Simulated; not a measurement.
# NiPt3: which magnetic order is lowest

A self-consistent run ends on one state, which hangs on the start. Several orders of NiPt3 are therefore started and their energies compared.

Main program and level: unnamed code; PBEsol; plane-wave spin-polarised DFT, collinear, PAW, self-consistent single point; PAW set soft_1.

**1. The starting structure**

Symmetry: Pm-3m, No. 221, cubic system. Conventional cell: a = 3.855 Å, b = 3.855 Å, c = 3.855 Å, α = 90.00°, β = 90.00°, γ = 90.00°. Nearest to Ni lie 12 Pt at 2.73 Å. Nearest to Pt lie 4 Ni at 2.73 Å and 8 Pt at 2.73 Å. Farther neighbours are not listed.

**2. Start 1: ferro +**

The first start has every moment pointing the same way.

File input.yaml:

```yaml
crystal:
  lattice:
    - [3.8550366, 0.0, 0.0]
    - [0.0, 3.8550366, 0.0]
    - [0.0, 0.0, 3.8550366]
  atoms:
    - { symbol: Ni, position: [0.0, 0.0, 0.0], spin: 1.0 }
    - { symbol: Pt, position: [0.0, 0.5, 0.5] }
    - { symbol: Pt, position: [0.5, 0.0, 0.5] }
    - { symbol: Pt, position: [0.5, 0.5, 0.0] }
magnetization:
  spin_polarized: true
kpoints:
  mp_grid: { grid: [10, 10, 10] }
hamiltonian:
  xc: pbesol
  pseudopotentials: { kind: paw, paw: { folder: soft_1 }, xc_functional: pbe }
scf:
  occupations: { method: fermi_dirac, width: 0.1 }
  lower_state_search: "off"
checkpoint:
  write: ground.run
  compress: false
  write_wavefunctions: false
  write_every: 100000
```

On the command line:

```bash
$ dft run input.yaml --threads 4 --pin off --max-ram 8192MiB --backend cpu --events-out ev --progress --plain --runs-dir out
```

The runs that follow: run 2 (antiferro q=(1/2,1/2,1/2) +−); start 3: antiferro q=(0,0,1/2) +−; order 4, typed as antiferro q=(0,1/2,1/2) +−; the states side by side; check by the couplings. Settings of the main run: cutoff 420 eV, 10×10×10 k-mesh, Fermi-Dirac occupations, smearing width 0.1 eV, search for lower states off, start orbitals atoms, PAW set soft 1.

What does the calculation give for the largest site moment in that state and net moment a cell in that state?

The site moments add up to 1.06 μB, near the cell's 1.03 μB; the space between the atoms is polarised against them. Symmetry leaves 2 kinds of site among the 4 atoms, and equivalent atoms carry values of equal size. Of the runs that finished, the ferromagnetic state from the start «ferro +» lies lowest, with moments up to 0.648 μB, 1.7 meV a magnetic atom below the next, an antiferromagnetic state.

| Property | Result |
| --- | --- |
| lowest state found | ferromagnetic (started as ferro +) |
| largest site moment in that state | 0.648 μB |
| net moment a cell in that state | 1.03 μB |
| next state | antiferromagnetic, 1.69 meV a magnetic atom higher |

The two lowest states lie so close that the mesh, the functional or spin–orbit coupling could swap them. 1 of 4 starts lost or turned typed moments, so their energies belong to the state reached, not the one typed. The couplings rank the orders as the self-consistent runs do; the largest miss is 4.36 meV, on an order at 15.6 meV. The smearing matters: by the energies extrapolated to zero width, «antiferro q=(1/2,1/2,1/2) +−» would come first. These are free energies at a smearing of 0.1 eV; extrapolated to zero width the step to the next state is -0.661 meV a magnetic atom.

Wall times in the study that this comes from, which may hold more runs than are used here (PBEsol, spin-polarised, NiPt3, cutoff 420 eV), all on 4 threads of Arm Neoverse V1, shared host:

| run | atoms | k-mesh | wall time |
| --- | --- | --- | --- |
| SCF | 4 | 10×10×10 | 9.8 s |
| SCF | 8 | 5×10×10 | 8.1 s |
| SCF | 8 | 10×10×5 | 23 s |
| SCF | 8 | 10×5×10 | 42 s |
| SCF, exchange couplings and bands, from a saved state | 4 | 10×10×10 | 4.9 min |

Each time is that of one step. Some steps read the files of earlier runs, which need not all be listed here.

[Logs and program files are shortened in this print: banners, set-up blocks, solver, clock and traceback lines can be left out without a mark of their own.]

[Logs are printed without paths, hosts, clocks, repeated set-up lines and the standing remarks that a program may print on its own settings, such as how far it seeks lower states.]

[Hosts, paths, dates, database ids (printed as entryN), source tags and the programs' standing remarks are cut or masked in the printed files.]

[Where a cell is said to come from a database of computed structures, the database is the Materials Project.]
